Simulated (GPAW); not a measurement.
Planning a run of GPAW 26.7.0 on PbF2 (Fluorocronite). The input:

```python
import json
import numpy as np
from gpaw.mpi import world
from gpaw import GPAW

calc = GPAW('gs.gpw').fixed_density(kpts={'size': (8, 8, 8), 'gamma': True},
    nbands=67,
    convergence={'bands': 58},
    txt='nscf.txt')
calc.write('full.gpw', mode='all')
res = {}
kpts = calc.get_ibz_k_points()
res['kpts'] = kpts
res['eigenvalues'] = [calc.get_eigenvalues(kpt=k) for k in range(len(kpts))]
res['n_electrons'] = calc.get_number_of_electrons()

if world.rank == 0:
    with open('result.json', 'w') as f:
        json.dump(res, f, default=lambda x: x.tolist())
```

The database entry behind the starting cell differs from later determinations by our own check (0.1 to 0.3 % short, probably kX units), so it need not match the best structure at ambient conditions.

```sh
mpirun -n 4 gpaw python run.py
```

The stored states that it reads are on a 8×8×8 mesh. The structure is cubic, space group Fm-3m (No. 225). The conventional cell has a = 5.927 Å, b = 5.927 Å, c = 5.927 Å, α = 90.00°, β = 90.00°, γ = 90.00°. Nearest to Pb lie 8 F at 2.57 Å. F has 4 Pb at 2.57 Å nearest. Farther neighbours and most contacts between anions are not listed.

**Question.** Estimate wall time and host memory on 4 MPI ranks of Arm Neoverse V1, shared host.

It took 26 s; on shared hardware allow 13 s to 52 s. Peak host memory was 0.76 GiB.

[Paths, hosts, dates, memory and timing lines, banners, echoed tables and standing remarks are left out of the program output.]

[Logs are printed without paths, hosts, clocks, repeated set-up lines and the standing remarks that a program may print on its own settings, such as how far it seeks lower states.]

[Runs of the session that timed out or met a known fault of the program may be left out.]

[Hosts, paths, dates, database ids (printed as entryN), source tags and the programs' standing remarks are cut or masked in the printed files.]
